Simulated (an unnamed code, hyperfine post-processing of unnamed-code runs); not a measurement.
# Hyperfine shifts in Li2MgMn3O8 from spin-polarised DFT, part 2 of 2

Wanted: contact shifts and dipolar anisotropies of 7Li, 25Mg and 17O in paramagnetic Li2MgMn3O8 at 320 K.

DFT, PBEsol+U, plane-wave PAW, default files, collinear spin, scalar-relativistic.

So far. Step 2 (The ferromagnetic state): Spin density in the ac plane of the conventional cell at fractional y = 0.000, with atoms of Mn and Mg and O and Li within 0.2 Å of it.

**3. One ion reversed at a time (continued)**

The parallel state has -18411.4588 eV at zero smearing. Each flip reverses one ion with all its periodic images. It gives an energy and, by half the change of the contact field, the share of that set of ions in each shift at 320 K (ppm; atoms of one site can get unlike shares):

```
atom reversed  energy (eV)  change (meV)   Li    Mg  O(1)       O(2)
          Mn1  -18411.3457         113.1  186  4290   649  531 / 567
```

In mean-field theory Θ = ΔE (S + 1) / (6 S k_B): Θ = 365 K. Couplings between an ion and its own images are missing, but in this cell they lie beyond the nearest magnetic neighbours. Θ = 0 is used for the shifts.

**4. The ladder of functionals**

Spin transfer to the ligands hangs on how far the functional delocalises the open shell, so other levels show how much the fields depend on it.

Contact fields (T) with all moments parallel; times on 4 threads of Arm Neoverse V1, shared host. B3LYP ran on a 3×3×3 mesh, against 4×4×4 for the first row. Each level takes the cutoff that its files ask for.

```
              level  moment (μB)   time     Li    Mg   O(1)   O(2)
PBEsol +U Mn 3.9 eV         9.00  9.4 s  0.155  3.68  0.533  0.479
  PBEsol +U Mn 5 eV         9.00  8.8 s  0.106  3.57  0.380  0.368
             r2SCAN         9.00   20 s  0.251  3.35   1.40   1.43
              B3LYP         9.00   44 s  0.232  3.17  0.671  0.924
```

**5. From fields to shifts**

The shift is δ = B · g μB (S + 1) / (3 k_B (T − Θ)) with g = 2; at 320 K and Θ = 0 K one tesla gives 3499 ppm. The anisotropy is a sum over point dipoles on the Mn ions, scaled alike; on atoms bound to Mn, spin in their own p shell adds an anisotropy that this leaves out.

```
site  nucleus  δ_iso (ppm)  reduced anisotropy (ppm)  asymmetry
  Li      7Li          541                       134       0.00
  Mg     25Mg        12900                      1960       0.00
O(1)      17O         1860                      -896       0.00
O(2)      17O         1680                     -2650       0.51
```

The reduced anisotropy is δ_zz − δ_iso, with zz the principal value farthest from δ_iso. The Weiss constant adds its own doubt: exchange couplings from semilocal functionals with a U can miss even their sign, and a Θ lower by 100 K would lower every shift by 24 %.

17O MAS at 2.35 T (13.6 MHz), 62.5 kHz, 320 K; contact and dipolar shift alone, no orbital or quadrupolar part; lines under 1.5 % of the strongest are left out. Lines of the NMR spectrum (strongest = 100):

```
position (ppm)        label  intensity
       -2930.4      O(2) -1        2.3
        1675.5  O(2) centre        100
        1863.8  O(1) centre         35
        6281.5      O(2) +1        2.6
```

**6. A run that failed**

One trial run was spoilt on purpose (a keyword of another program).

input.yaml reads:

```yaml
crystal:
  lattice:
    - [2.9192023116, 1.6854022404, 4.9071480063]
    - [-2.9192023116, 1.6854022404, 4.9071480063]
    - [0.0, -3.3708044808, 4.9071480063]
  atoms:
    - { symbol: Mn, position: [0.5, 0.0, 0.5], spin: 3.0 }
    - { symbol: Mn, position: [0.5, 0.5, 0.0], spin: 3.0 }
    - { symbol: Mn, position: [0.0, 0.5, 0.5], spin: 3.0 }
    - { symbol: Mg, position: [0.5, 0.5, 0.5] }
    - { symbol: O, position: [0.7347633505, 0.7347633505, 0.7347633505] }
    - { symbol: O, position: [0.7464771118, 0.2949007186, 0.7464771118] }
    - { symbol: O, position: [0.7464771118, 0.7464771118, 0.2949007186] }
    - { symbol: O, position: [0.2949007186, 0.7464771118, 0.7464771118] }
    - { symbol: O, position: [0.7050992814, 0.2535228882, 0.2535228882] }
    - { symbol: O, position: [0.2535228882, 0.2535228882, 0.7050992814] }
    - { symbol: O, position: [0.2535228882, 0.7050992814, 0.2535228882] }
    - { symbol: O, position: [0.2652366495, 0.2652366495, 0.2652366495] }
    - { symbol: Li, position: [0.8906115139, 0.8906115139, 0.8906115139] }
    - { symbol: Li, position: [0.1093884861, 0.1093884861, 0.1093884861] }
magnetization:
  spin_polarized: true
kpoints:
  mp_grid: { grid: [4, 4, 4] }
scf:
  lower_state_search: "off"
  occupations: { method: fermi_dirac, width: 0.02 }
  mixing_beta: 60
  max_iter: 75
hamiltonian:
  xc: pbesol
  hubbard: [{ species: Mn, l: d, u_eff: 3.9 }]
output:
  efg:
    contact_densities: true
    quadrupole_moments_barn: { Mn: 0.33, Mg: 0.1994, O: -0.02558, Li: -0.0401 }
  forces: true
```

On the command line:

```bash
$ dft run input.yaml --threads 4 --pin off --max-ram 8192MiB --backend cpu --events-out ev --progress --plain --runs-dir out
```

Log:

```text
Error: YAML parse error: error: line 28 column 3: unknown field `mixing_beta`, expected one of max_iter, algorithm, n_extra_bands, self_checks, convergence, lower_state_search, omitted_lower_state_checks, lower_solution_reach, mixing, occupations, eigensolver, initial_density, exx
  --> <input>:28:3
   |
26 |   lower_state_search: "off"
27 |   occupations: { method: fermi_dirac, width: 0.02 }
28 |   mixing_beta: 60
   |   ^ unknown field `mixing_beta`, expected one of max_iter, algorithm, n_extra_bands, self_checks, convergence, lower_state_search, omitted_lower_state_checks, lower_solution_reach, mixing, occupations, eigensolver, initial_density, exx
29 |   max_iter: 75
30 | hamiltonian:
   |
```

The job ended after 0.02 s (4 threads of Arm Neoverse V1, shared host; peak memory 0.022 GiB).

The program refused it. It gives no fields.

**7. What came out**

- spin of Mn: 1.50
- Weiss constant, mean field (rough, not used): 365 K
- 7Li contact shift at 320 K, Θ = 0 K: 541 ppm
- 25Mg contact shift at 320 K, Θ = 0 K: 12900 ppm
- 17O contact shift at 320 K, Θ = 0 K: 1860, 1680 ppm

In words: At 320 K the Mn moments shift 7Li on Li by 541 ppm, 25Mg on Mg by 12900 ppm, 17O on O(1) by 1860 ppm and 17O on O(2) by 1680 ppm, scaled with a pure Curie law. No measured Weiss constant is at hand, and the one from single flips is too rough to scale with, so the shifts are given for a pure Curie law; the couplings found are strong, so their size is uncertain by a factor of two or more. Over the levels shown that keep the moment, the field at Li runs from 0.106 T (PBEsol +U Mn 5 eV) to 0.251 T (r2SCAN). All this holds only well above the ordering temperature and the strongest exchange, neither of which is computed. The orbital (chemical) shift and the pseudocontact shift from g anisotropy are not included. Couplings this strong may order the moments above this temperature, where no paramagnetic shift is seen. For anions bound to the magnetic ion the point-dipole anisotropy lacks the spin in their own p orbitals, and their lines are broad and relax fast. On O(1) and O(2) total and valence fields differ by over a quarter of the total (by up to 3.8 times the total); that core part hangs on the functional and on the program's treatment of the cores, and where it exceeds the total neither size nor sign of the shift is settled. The dipole sum is for a spherical crystallite; bulk susceptibility, which broadens real lines, and quadrupolar couplings are left out.

[Logs are printed without paths, hosts, clocks, repeated set-up lines and the standing remarks that a program may print on its own settings, such as how far it seeks lower states.]

[Hosts, paths, dates, database ids (printed as entryN), source tags and the programs' standing remarks are cut or masked in the printed files.]
